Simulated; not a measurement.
# ThCl4 (I4_1/amd): V_Cl, q = 0

How does the lattice of ThCl4 (I4_1/amd) respond to V_Cl at charge 0, and which states lie at the filling edge? The model is a cell of 40 host atoms with 1 Cl taken out.

Program: an electronic-structure code. Level of theory: plane-wave PAW DFT, PBEsol and r2SCAN; relaxation and single points of a defect supercell. Results are calculated unless marked as measured.

## Step 1: The starting structure

The cell holds 39 atoms: 8 Th and 31 Cl. Cell: a = 11.295 Å, b = 11.295 Å, c = 11.947 Å, α = 58.1°, β = 58.1°, γ = 63.9°. It derives from ThCl4 (space group I4_1/amd). Nearest the centre at fractional (0.621, 0.306, 0.694): Th7 at 2.71 Å, Th4 at 2.89 Å, Cl35 at 3.13 Å, Cl23 at 3.16 Å, Cl18 at 3.46 Å, Cl29 at 3.46 Å, Cl38 at 3.61 Å, Cl15 at 3.61 Å.

Screening for the image-charge correction: ε∞ = (4.06, 4.06, 3.65), ε0 = (11.69, 11.69, 6.61), from a response run on this crystal (DFPT, PBEsol) at that run's own cell.

The cell's shortest repeat is 11.3 Å.

The total moment is held at 1 μB.

## Step 2: Geometry, PBEsol

Each atom starts 0.08 Å or so off its site in a random direction: a symmetric start keeps its symmetry, and would miss off-centre moves and Jahn–Teller distortions. Forces are taken at the zone centre alone. The electron count is odd, so at least one spin is unpaired; this run locks the moment at 1 μB.

q0_M1.relax/input.yaml

```yaml
crystal:
  lattice:
    - [0.0, 8.44763865, 7.49706721]
    - [8.44763865, 0.0, 7.49706721]
    - [8.44763865, 8.44763865, 0.0]
  atoms:
    - { symbol: Th, position: [0.125, 0.625, 0.875] }
    - { symbol: Th, position: [0.375, 0.875, 0.125] }
    - { symbol: Th, position: [0.625, 0.125, 0.375] }
    - { symbol: Th, position: [0.875, 0.375, 0.625] }
    - { symbol: Th, position: [0.0, 0.0, 0.0] }
    - { symbol: Th, position: [0.25, 0.25, 0.25] }
    - { symbol: Th, position: [0.5, 0.5, 0.5] }
    - { symbol: Th, position: [0.75, 0.75, 0.75] }
    - { symbol: Cl, position: [0.12067919, 0.80618994, 0.19381006] }
    - { symbol: Cl, position: [0.37067919, 0.05618994, 0.44381006] }
    - { symbol: Cl, position: [0.87067919, 0.55618994, 0.94381006] }
    - { symbol: Cl, position: [0.24567919, 0.43118994, 0.75432081] }
    - { symbol: Cl, position: [0.49567919, 0.68118994, 0.00432081] }
    - { symbol: Cl, position: [0.74567919, 0.93118994, 0.25432081] }
    - { symbol: Cl, position: [0.99567919, 0.18118994, 0.50432081] }
    - { symbol: Cl, position: [0.12932081, 0.44381006, 0.37067919] }
    - { symbol: Cl, position: [0.37932081, 0.69381006, 0.62067919] }
    - { symbol: Cl, position: [0.62932081, 0.94381006, 0.87067919] }
    - { symbol: Cl, position: [0.87932081, 0.19381006, 0.12067919] }
    - { symbol: Cl, position: [0.00432081, 0.81881006, 0.68118994] }
    - { symbol: Cl, position: [0.25432081, 0.06881006, 0.93118994] }
    - { symbol: Cl, position: [0.50432081, 0.31881006, 0.18118994] }
    - { symbol: Cl, position: [0.75432081, 0.56881006, 0.43118994] }
    - { symbol: Cl, position: [0.06881006, 0.25432081, 0.74567919] }
    - { symbol: Cl, position: [0.31881006, 0.50432081, 0.99567919] }
    - { symbol: Cl, position: [0.56881006, 0.75432081, 0.24567919] }
    - { symbol: Cl, position: [0.81881006, 0.00432081, 0.49567919] }
    - { symbol: Cl, position: [0.19381006, 0.87932081, 0.80618994] }
    - { symbol: Cl, position: [0.44381006, 0.12932081, 0.05618994] }
    - { symbol: Cl, position: [0.69381006, 0.37932081, 0.30618994] }
    - { symbol: Cl, position: [0.94381006, 0.62932081, 0.55618994] }
    - { symbol: Cl, position: [0.05618994, 0.37067919, 0.12932081] }
    - { symbol: Cl, position: [0.30618994, 0.62067919, 0.37932081] }
    - { symbol: Cl, position: [0.55618994, 0.87067919, 0.62932081] }
    - { symbol: Cl, position: [0.80618994, 0.12067919, 0.87932081] }
    - { symbol: Cl, position: [0.18118994, 0.99567919, 0.31881006] }
    - { symbol: Cl, position: [0.43118994, 0.24567919, 0.56881006] }
    - { symbol: Cl, position: [0.68118994, 0.49567919, 0.81881006] }
    - { symbol: Cl, position: [0.93118994, 0.74567919, 0.06881006] }
  host:
    repeats: [1, 1, 1]
    atoms:
      - { symbol: Th, position: [0.125, 0.625, 0.875] }
      - { symbol: Th, position: [0.375, 0.875, 0.125] }
      # ... 38 more atoms of the perfect host
basis:
  ecutwfc: 420
  xc_grid: 2
hamiltonian:
  xc: pbesol
kpoints:
  mp_grid: { grid: [1, 1, 1] }
magnetization:
  spin_polarized: true
  initial_magnetization: 1
  spin_locking: { lock_magnetization: hard }
scf:
  occupations: { method: fixed }
  max_iter: 60
output:
  forces: true
  charged_corrections:
    epsilon: [4.06, 4.06, 3.65]
    static_epsilon: [11.69, 11.69, 6.61]
    defect_position: [0.620679, 0.30619, 0.69381]
relax:
  f_tol: 0.03
  max_steps: 80
  random_displacement: { amplitude: 0.08, seed: 7001 }
checkpoint:
  write: "../q0_M1.relax.run"
  compress: false
  write_wavefunctions: true
  write_every: 100000
```

The run is started by

```console
> dft run input.yaml --threads 4 --pin off --max-ram 7536MiB --backend cpu --events-out ev --progress --plain --runs-dir out
```

Numbers of over 12 decimals in the logs are rounded to 6 here.

Output:

```text
[... repeated set-up lines and file paths are left out, and long positions are rounded to six places ...]
Engine: dft, aarch64-unknown-linux-gnu
Pseudopotentials: kind: paw
Pseudopotential: Th, paw, valence charge 12, recommended cutoff 420 eV (normal), Th.paw
Pseudopotential: Cl, paw, valence charge 7, recommended cutoff 420 eV (normal), Cl.paw
Functional definition: PBEsol
  exchange = pbesol_x
  correlation = pbesol_c
Crystal: 39 atoms, lattice volume = 1070.020 Å³
Basis set: ecut = 420 eV, 20853 PW (Γ), exchange–correlation on 160×160×160 points (8 copies of the dense FFT grid, shifted against one another)
Bands: 196, of which v1, the nominal top of the filled ones, is band 157 counted from 1 (156 counted from 0)
Symmetry: 1 space group operations
k-points: 1
Non-local potential: Th, projectors of the file, l = 0: 3, l = 1: 2, l = 2: 2, l = 3: 3
Non-local potential: Cl, projectors of the file, l = 0: 2, l = 1: 2, l = 2: 2
PAW form: soft (Blöchl's): semilocal exchange-correlation on the pseudo side does not see the compensation charge
PAW frozen core: Th, regenerated for the run's functional, and the local potential with it (the file was generated under x = pbe(κ = 0.804, μ = 0.219515), c = pbe(β = 0.066725))
PAW frozen core: Cl, regenerated for the run's functional, and the local potential with it (the file was generated under x = pbe(κ = 0.804, μ = 0.219515), c = pbe(β = 0.066725))
PAW one-centre angular grid: Th, 590 points (default); XC on 64 Gauss nodes
PAW one-centre angular grid: Cl, 110 points (default); XC on 64 Gauss nodes
Initial density: superposition of atomic densities (chi_scale 0.1, normalization cell, long waves kept (reshape's long-wave potential 0.10 eV rms))
Starting moments: Σ|m| = 1 μB on 39 of 39 sites
Initial wavefunctions: pseudopotential atomic-orbital guess
Functional: x = pbesol(κ = 0.804, μ = 0.123457), c = pbesol(β = 0.046)
SCF iter   1: F=—  HF=-137442.613659 eV  |F-HF|=—  |Δ(HF+E_count)|=         —  Δρ=4.08e-2 (↑4.08e-2 ↓3.68e-2)  dr2=2.07e2  dr2_m=2.03e-1  M=1.000 μB ∫|m|=1.064 μB  β_m=0.30  ethr=3.10e-3  ⟨swp⟩=3.0  Hψ=1258  notcnv=0  defer=58
preconditioner: auto → Resta (q_TF=auto, 2.223 Å⁻¹)  ε∞=10.1  [insulator: Δε(μ)=0.023 eV  Ē_g=5.947 eV  n_scr=188 (ndim 8)  ℏωp=17.9 eV  f_vac=0.024  ε∞_Penn≈10.1]
spin=Collinear: Resta preconditioning applied to the charge; magnetization (m = ρ↑ − ρ↓) channel mixes plain (no charge-response kernel on spin).
SCF iter   2: F=—  HF=-137419.784987 eV  |F-HF|=—  |Δ(HF+E_count)|=    2.28e1  Δρ=1.23e-2 (↑1.23e-2 ↓1.15e-2)  dr2=1.80e1  dr2_m=6.06e-2  M=1.000 μB ∫|m|=1.025 μB  β_m=0.33  ethr=3.10e-3  ⟨swp⟩=6.5  Hψ=1088  notcnv=0  defer=28
SCF iter   3: F=—  HF=-137417.311572 eV  |F-HF|=—  |Δ(HF+E_count)|=    2.47e0  Δρ=7.43e-3 (↑7.43e-3 ↓7.07e-3)  dr2=5.93e0  dr2_m=2.05e-2  M=1.000 μB ∫|m|=1.068 μB  β_m=0.53  ethr=3.10e-3  ⟨swp⟩=4.0  Hψ=928  notcnv=0  defer=40
SCF iter   4: F=—  HF=-137416.023356 eV  |F-HF|=—  |Δ(HF+E_count)|=    1.29e0  Δρ=3.03e-3 (↑3.03e-3 ↓2.25e-3)  dr2=5.41e-1  dr2_m=8.22e-3  M=1.000 μB ∫|m|=1.068 μB  β_m=0.56  ethr=1.89e-3  ⟨swp⟩=5.0  Hψ=922  notcnv=0  defer=49
SCF iter   5: F=—  HF=-137415.951981 eV  |F-HF|=—  |Δ(HF+E_count)|=   7.14e-2  Δρ=1.39e-3 (↑1.39e-3 ↓1.23e-3)  dr2=1.16e-1  dr2_m=7.05e-4  M=1.000 μB ∫|m|=1.067 μB  β_m=0.76  ethr=1.73e-4  ⟨swp⟩=5.0  Hψ=957  notcnv=0  defer=74
SCF iter   6: F=—  HF=-137415.984913 eV  |F-HF|=—  |Δ(HF+E_count)|=   3.29e-2  Δρ=4.37e-4 (↑4.37e-4 ↓3.82e-4)  dr2=1.39e-2  dr2_m=1.73e-4  M=1.000 μB ∫|m|=1.066 μB  β_m=0.87  ethr=3.71e-5  ⟨swp⟩=7.0  Hψ=732  notcnv=0  defer=75
SCF iter   7: F=—  HF=-137416.006143 eV  |F-HF|=—  |Δ(HF+E_count)|=   2.12e-2  Δρ=2.02e-4 (↑2.02e-4 ↓1.85e-4)  dr2=3.44e-3  dr2_m=2.24e-5  M=1.000 μB ∫|m|=1.063 μB  β_m=0.92  ethr=4.43e-6  ⟨swp⟩=5.5  Hψ=733  notcnv=0  defer=74
SCF iter   8: F=—  HF=-137416.007786 eV  |F-HF|=—  |Δ(HF+E_count)|=   1.64e-3  Δρ=1.00e-4 (↑1.00e-4 ↓9.66e-5)  dr2=9.59e-4  dr2_m=2.38e-6  M=1.000 μB ∫|m|=1.063 μB  β_m=0.96  ethr=1.10e-6  ⟨swp⟩=3.0  Hψ=617  notcnv=0  defer=75
SCF iter   9: F=—  HF=-137416.007772 eV  |F-HF|=—  |Δ(HF+E_count)|=   1.41e-5  Δρ=3.92e-5 (↑3.92e-5 ↓3.77e-5)  dr2=1.44e-4  dr2_m=1.56e-6  M=1.000 μB ∫|m|=1.063 μB  β_m=0.98  ethr=3.06e-7  ⟨swp⟩=3.0  Hψ=567  notcnv=0  defer=75
SCF iter  10: F=—  HF=-137416.007758 eV  |F-HF|=—  |Δ(HF+E_count)|=   1.40e-5  Δρ=1.17e-5 (↑1.17e-5 ↓6.75e-6)  dr2=7.90e-6  dr2_m=1.95e-7  M=1.000 μB ∫|m|=1.063 μB  β_m=0.99  ethr=7.19e-9  ⟨swp⟩=3.5  Hψ=1425  notcnv=0
SCF iter  11: F=-137416.007758 eV  HF=-137416.007759 eV  |F-HF|=5.21e-7  |Δ(HF+E_count)|=   7.31e-7  Δρ=3.05e-6 (↑3.05e-6 ↓2.65e-6)  dr2=1.42e-6  dr2_m=4.30e-9  M=1.000 μB ∫|m|=1.063 μB  ethr=2.52e-9  ⟨swp⟩=4.5  Hψ=968  notcnv=0
SCF 1 converged in 11 iterations: F = -137416.007758 eV  dr2 = 1.42e-6
  greatest PAW one-centre occupation: 0.980 electrons in one spin orbital (limit 2), on the Th atom at site 4 (counted from 0), in its partial waves of l = 0
relax step   1: F+E_penalty+E_count = -137416.00775801 eV  Δ(F+E_penalty+E_count) = +0.000e0 eV  max|allowed force component| = 1.319e0 eV/Å  Δτ_max = 0.0000 Å  (11 SCF iters, dr2 threshold 2.25e-5 eV, accepted)
[... the SCF cycles and remarks between the steps are left out from here to the last step ...]
relax step   2: F+E_penalty+E_count = -137416.58080823 eV  Δ(F+E_penalty+E_count) = -5.731e-1 eV  max|allowed force component| = 9.051e-1 eV/Å  Δτ_max = 0.1982 Å  (9 SCF iters, dr2 threshold 1.00e-4 eV, accepted)
relax step   3: F+E_penalty+E_count = -137416.79263257 eV  Δ(F+E_penalty+E_count) = -2.118e-1 eV  max|allowed force component| = 1.366e-1 eV/Å  Δτ_max = 0.1013 Å  (7 SCF iters, dr2 threshold 5.12e-5 eV, accepted)
relax step   4: F+E_penalty+E_count = -137416.80514786 eV  Δ(F+E_penalty+E_count) = -1.252e-2 eV  max|allowed force component| = 4.564e-2 eV/Å  Δτ_max = 0.0804 Å  (9 SCF iters, dr2 threshold 1.17e-6 eV, accepted)
relax step   5: F+E_penalty+E_count = -137416.80748935 eV  Δ(F+E_penalty+E_count) = -2.341e-3 eV  max|allowed force component| = 2.453e-2 eV/Å  Δτ_max = 0.0428 Å  (9 SCF iters, accepted)
SCF iter   1: F=—  HF=-137416.806400 eV  |F-HF|=—  |Δ(HF+E_count)|=         —  Δρ=2.67e-4 (↑2.67e-4 ↓2.50e-4)  dr2=2.39e-3  dr2_m=1.12e-5  M=1.000 μB ∫|m|=1.091 μB  β_m=0.30  ethr=1.50e-5  ⟨swp⟩=7.0  Hψ=858  notcnv=0  defer=75
SCF iter   2: F=—  HF=-137416.806242 eV  |F-HF|=—  |Δ(HF+E_count)|=   1.58e-4  Δρ=1.87e-4 (↑1.87e-4 ↓1.74e-4)  dr2=1.12e-3  dr2_m=6.69e-6  M=1.000 μB ∫|m|=1.091 μB  β_m=0.61  ethr=7.64e-7  ⟨swp⟩=2.5  Hψ=503  notcnv=0  defer=75
[...]
iter 8 did not close the SCF: its close was put off for a magnetic moment that had not settled (scf_convergence_deferred on its scf_iter line)
SCF iter   8: F=-137416.807686 eV  HF=-137416.807686 eV  |F-HF|=1.83e-9  |Δ(HF+E_count)|=   1.07e-7  Δρ=6.42e-7 (↑6.42e-7 ↓3.51e-7)  dr2=2.42e-8  dr2_m=6.05e-10  M=1.000 μB ∫|m|=1.092 μB  β_m=0.77  ethr=3.19e-11  ⟨swp⟩=5.0  Hψ=1006  notcnv=0
SCF iter   9: F=-137416.807686 eV  HF=-137416.807686 eV  |F-HF|=1.08e-9  |Δ(HF+E_count)|=   1.25e-8  Δρ=2.42e-7 (↑2.42e-7 ↓1.66e-7)  dr2=3.75e-9  dr2_m=5.49e-11  M=1.000 μB ∫|m|=1.092 μB  ethr=7.74e-12  ⟨swp⟩=2.0  Hψ=1046  notcnv=0
SCF 6 converged in 9 iterations: F = -137416.807686 eV  dr2 = 3.75e-9
relax step   6: F+E_penalty+E_count = -137416.80768587 eV  Δ(F+E_penalty+E_count) = -1.965e-4 eV  max|allowed force component| = 2.185e-2 eV/Å  Δτ_max = 0.0377 Å  (9 SCF iters, accepted)
NSCF: frozen V_eff on 1 k-points
the band table was solved once a step of the walk had ended and its energy, with any forces and stress, was formed, with the checks that follow a solve (1922 applications of the Hamiltonian). They found nothing against the state; [...]
SCF converged after 9 iterations
Stability checked in part: among states of this total moment the steps that led to this state did not find it unstable. No probe was made; neither looks for a lower state of another moment (fixed_total_moment; see scf.lower_state_search)
Magnetization: 1.0000 μB (157.0000 up, 156.0000 down)
Absolute magnetization: 1.0885 μB (∫|ρ↑−ρ↓|, with the PAW one-centre terms)
Spin contamination: 0.0014 ħ² per cell (⟨S²⟩ above its minimum at these occupations)
Per-site moments (μB) at R_I (Å): [(0.015123, 1.117175), (0.027507, 1.110294), (0.015084, 1.117332), [... 36 left out ...]
Free energy (F): -137416.807686 eV
Harris-Foulkes:  -137416.807686 eV  (|F-HF|=1.08e-9)
Internal energy: -137416.807686 eV  (E = F + TS)
E sigma→0 (E₀):  -137416.807686 eV
Fermi energy:    7.577753 (↑ 7.577753, ↓ 3.931425) eV
--- Per-component energies (eV) ---
  E_band       = -1276.825098
  E_kinetic    = 6795.710497
  E_local      = -12775.429476  (includes V_loc(G=0)·N_el)
  E_nonlocal   = 2179.763445
  E_hartree    = 4002.425051
  E_xc         = -6373.278142
  E_vxc        = -5183.923369  (∫ρ·V_xc dr)
  E_paw        = -114886.627637  (= ΣΔE_a)
  E_vpaw       = -297.798965  (= ΣTr[D̂ρ^β])
  E_aug_tail   = 0.002914  (compensation charges beyond the density's cutoff)
  E_ewald      = -16362.904361
  E_core_change = 3.530024  (= ΣΔE_core)
  E_smearing   = -0.000000  (= −TS)
  E_closure    = 0.000000  (closes the sum)
  Σ components = -137416.807686   (vs F -137416.807686, Δ=0.00e0)
--- Forces (eV/Å), atoms counted from 1 ---
  atom   1  Th    -0.00111367    -0.01719871    -0.00127928
  atom   2  Th     0.00181626     0.02185207    -0.00290519
  atom   3  Th     0.00098405    -0.01830769    -0.00040251
  atom   4  Th    -0.00111167     0.00452200    -0.00588487
  atom   5  Th     0.00056513    -0.01251962     0.00514448
  atom   6  Th    -0.00421998     0.00842926     0.00316841
  atom   7  Th    -0.00183461    -0.00847577     0.00079766
  atom   8  Th    -0.00010060     0.00790211     0.00239471
  atom   9  Cl    -0.00022347     0.00516692     0.00474489
  atom  10  Cl    -0.00301347     0.00458637     0.00697813
  atom  11  Cl     0.00344131     0.00314409     0.00370348
  atom  12  Cl     0.00199871     0.00644535     0.00057638
  atom  13  Cl    -0.00519299    -0.00495889     0.00327625
  atom  14  Cl    -0.00051631     0.00463784    -0.00145866
  atom  15  Cl     0.00009393    -0.00323477     0.00209251
  atom  16  Cl     0.00079009    -0.00499383     0.00156069
  atom  17  Cl     0.00361979     0.01030591    -0.00427686
  atom  18  Cl    -0.00117460    -0.00443337    -0.00237429
  atom  19  Cl     0.00047229     0.00520762     0.00082470
  atom  20  Cl     0.00138467    -0.00408798    -0.00505190
  atom  21  Cl    -0.00043621    -0.00164942    -0.00008096
  atom  22  Cl     0.00159190    -0.00496951    -0.00745384
  atom  23  Cl    -0.00022573    -0.00275217     0.00307018
  atom  24  Cl    -0.00024087     0.00152786    -0.00537173
  atom  25  Cl    -0.00012401     0.00347748    -0.00132722
  atom  26  Cl    -0.00028535    -0.00085554     0.00181132
  atom  27  Cl     0.00023500     0.00112529     0.00019793
  atom  28  Cl     0.00104378     0.00544121     0.00140109
  atom  29  Cl     0.00084374    -0.00468308    -0.00424924
  atom  30  Cl    -0.00264716     0.01071850    -0.00280669
  atom  31  Cl     0.00213416    -0.00544014     0.00308934
  atom  32  Cl     0.00185093    -0.00101079     0.00046827
  atom  33  Cl     0.00084769    -0.00526913    -0.00191963
  atom  34  Cl    -0.00302849     0.00059691    -0.00063551
  atom  35  Cl     0.00070022    -0.00027849     0.00004323
  atom  36  Cl     0.00530086    -0.00660267     0.00265596
  atom  37  Cl    -0.00106165     0.00665427     0.00220571
  atom  38  Cl    -0.00196477    -0.00436836    -0.00010625
  atom  39  Cl    -0.00119861     0.00434841    -0.00262761
  max |Σ_I F_I| component: 6.90e-6 eV/Å
--- Band table (eV) ---
  k-point 0 ↑: bands = ["-33.9806", "-33.9387", "-33.9385", "-33.9080", [... 188 left out ...] "8.2404", "8.2565", "8.2621", "8.2804"]
  k-point 0 ↓: bands = ["-33.9657", "-33.9288", "-33.9287", "-33.8902", [... 188 left out ...] "8.2694", "8.2896", "8.3103", "8.3155"]
--- Relaxed structure (6 steps of the walk, 6 accepted, 0 SCFs on fresh bases) ---
  F+E_penalty+E_count = -137416.80768587 eV   max|allowed force component| = 2.185e-2 eV/Å
  atoms:
    - { symbol: Th, position: [0.126419, 0.625633, 0.873314] }
    - { symbol: Th, position: [0.376703, 0.876883, 0.122151] }
    - { symbol: Th, position: [0.626227, 0.125712, 0.373515] }
    - { symbol: Th, position: [0.892813, 0.377955, 0.621115] }
    - { symbol: Th, position: [-0.002847, -0.001057, 0.000141] }
    - { symbol: Th, position: [0.252389, 0.251000, 0.246991] }
    - { symbol: Th, position: [0.496336, 0.499036, 0.500056] }
    - { symbol: Th, position: [0.751328, 0.752053, 0.748072] }
    - { symbol: Cl, position: [0.120488, 0.806516, 0.192616] }
    - { symbol: Cl, position: [0.362851, 0.068618, 0.451929] }
    - { symbol: Cl, position: [0.884366, 0.547228, 0.930503] }
    - { symbol: Cl, position: [0.263971, 0.416237, 0.767659] }
    - { symbol: Cl, position: [0.505222, 0.675708, 0.008261] }
    - { symbol: Cl, position: [0.742944, 0.931626, 0.252784] }
    - { symbol: Cl, position: [0.993378, 0.189804, 0.498201] }
    - { symbol: Cl, position: [0.140642, 0.445590, 0.365563] }
    - { symbol: Cl, position: [0.367968, 0.704009, 0.610358] }
    - { symbol: Cl, position: [0.624098, 0.954104, 0.860847] }
    - { symbol: Cl, position: [0.883161, 0.190402, 0.121533] }
    - { symbol: Cl, position: [-0.004420, 0.829176, 0.689232] }
    - { symbol: Cl, position: [0.252765, 0.066232, 0.932797] }
    - { symbol: Cl, position: [0.515203, 0.309538, 0.169669] }
    - { symbol: Cl, position: [0.743636, 0.549801, 0.449330] }
    - { symbol: Cl, position: [0.079465, 0.251973, 0.747223] }
    - { symbol: Cl, position: [0.317649, 0.509621, 0.995594] }
    - { symbol: Cl, position: [0.568917, 0.754634, 0.244426] }
    - { symbol: Cl, position: [0.823792, 0.003353, 0.489506] }
    - { symbol: Cl, position: [0.195952, 0.877632, 0.808558] }
    - { symbol: Cl, position: [0.439907, 0.138340, 0.044817] }
    - { symbol: Cl, position: [0.683199, 0.388628, 0.295117] }
    - { symbol: Cl, position: [0.952742, 0.633425, 0.553440] }
    - { symbol: Cl, position: [0.053476, 0.374547, 0.132033] }
    - { symbol: Cl, position: [0.306434, 0.619542, 0.379401] }
    - { symbol: Cl, position: [0.560836, 0.867150, 0.624645] }
    - { symbol: Cl, position: [0.806448, 0.132325, 0.866665] }
    - { symbol: Cl, position: [0.190317, 0.990702, 0.323431] }
    - { symbol: Cl, position: [0.448644, 0.231446, 0.582837] }
    - { symbol: Cl, position: [0.682440, 0.500836, 0.809365] }
    - { symbol: Cl, position: [0.928302, 0.746356, 0.067448] }
```

Elapsed: 74 s, on 4 threads of Arm Neoverse V1, shared host; peak memory 1.6 GiB; 4.8 min of CPU time.

Step by step:

| step | energy less that of the first step (eV) | largest force component (eV/Å) |
| --- | --- | --- |
| 1 | 0.0000 | 1.3186 |
| 2 | -0.5731 | 0.9051 |
| 3 | -0.7849 | 0.1366 |
| 4 | -0.7974 | 0.0456 |
| 5 | -0.7997 | 0.0245 |
| 6 | -0.7999 | 0.0219 |

The atoms that moved most (Å, from the sites as typed, ahead of the random displacement, the mean shift of all atoms taken out):

| atom | dx | dy | dz | length |
| --- | --- | --- | --- | --- |
| Cl12 | -0.006 | 0.263 | 0.007 | 0.263 |
| Cl37 | 0.006 | 0.262 | 0.006 | 0.262 |
| Cl23 | 0.001 | 0.059 | -0.241 | 0.248 |
| Cl30 | -0.007 | -0.187 | -0.028 | 0.190 |
| Cl17 | 0.007 | -0.187 | -0.027 | 0.189 |
| Cl10 | 0.181 | -0.002 | 0.017 | 0.182 |
| Cl11 | -0.180 | -0.001 | 0.017 | 0.181 |
| Th4 | 0.000 | 0.113 | 0.138 | 0.178 |

Final coordinates:

```xyz
39
Lattice="0.0000 8.4476 7.4971 8.4476 0.0000 7.4971 8.4476 8.4476 0.0000" Properties=species:S:1:pos:R:3 pbc="T T T"
Th   12.6626    8.4454    5.6382
Th    8.4395    4.2141    9.3982
Th    4.2173    8.4455    5.6373
Th    8.4398   12.7891    9.5270
Th   -0.0077   -0.0229   -0.0293
Th    4.2069    4.2186    3.7739
Th    8.4400    8.4172    7.4624
Th   12.6725   12.6664   11.2709
Cl    8.4403    2.6450    6.9498
Cl    4.3974    6.8830    3.2347
Cl   12.4833   15.3314   10.7328
Cl   10.0011    8.7148    5.0996
Cl    5.7779    4.3377    8.8535
Cl   10.0055    8.4115   12.5544
Cl    5.8120   12.6003    8.8704
Cl    6.8523    4.2762    4.3950
Cl   11.1033    8.2646    8.0367
Cl   15.3320   12.5443   11.8319
Cl    2.6351    8.4873    8.0486
Cl   12.8270    5.7850    6.1833
Cl    8.4394   10.0152    2.3915
Cl    4.0482    5.7856    6.1831
Cl    8.4403   10.0777    9.6970
Cl    8.4408    6.9836    2.4848
Cl   12.7155   11.0938    6.2021
Cl    8.4397    6.8708    9.9227
Cl    4.1635   11.0943    6.2012
Cl   14.2443    8.4857    8.0487
Cl    1.5472    4.0948    4.3352
Cl    5.7760    8.2645    8.0356
Cl   10.0262   12.7237   11.8916
Cl    4.2794    1.5671    3.2089
Cl    8.4387    5.7937    6.9421
Cl   12.6021   10.0145   10.7057
Cl    8.4391   14.1339    7.0380
Cl   11.1013    4.3400    8.8542
Cl    6.8788    8.7136    5.0987
Cl   11.0681   12.6022    8.8711
Cl    6.8747    8.4117   12.5550
```

The largest force component ends at 0.0219 eV/Å, within the tolerance of 0.03 eV/Å. The energy fell by 0.80 eV, counted from the randomly displaced start.

The atoms nearest to the centre after the run:

| atom | distance (Å) |
| --- | --- |
| Th7 | 2.736 |
| Cl23 | 2.934 |
| Cl35 | 3.031 |
| Th4 | 3.080 |
| Cl29 | 3.361 |
| Cl18 | 3.369 |
| Cl12 | 3.397 |
| Cl37 | 3.406 |

(Continued in part 2 of 2.)

[Logs are printed without paths, hosts, clocks, repeated set-up lines and the standing remarks that a program may print on its own settings, such as how far it seeks lower states.]

[Hosts, paths, dates, database ids (printed as entryN), source tags and the programs' standing remarks are cut or masked in the printed files.]

[A defect's name tells the site on which it was built; relaxed atoms can leave that site.]

[For some hosts the program warned that the k-mesh of the response run may be too coarse for force constants and the static dielectric constant; such warnings are not shown here.]
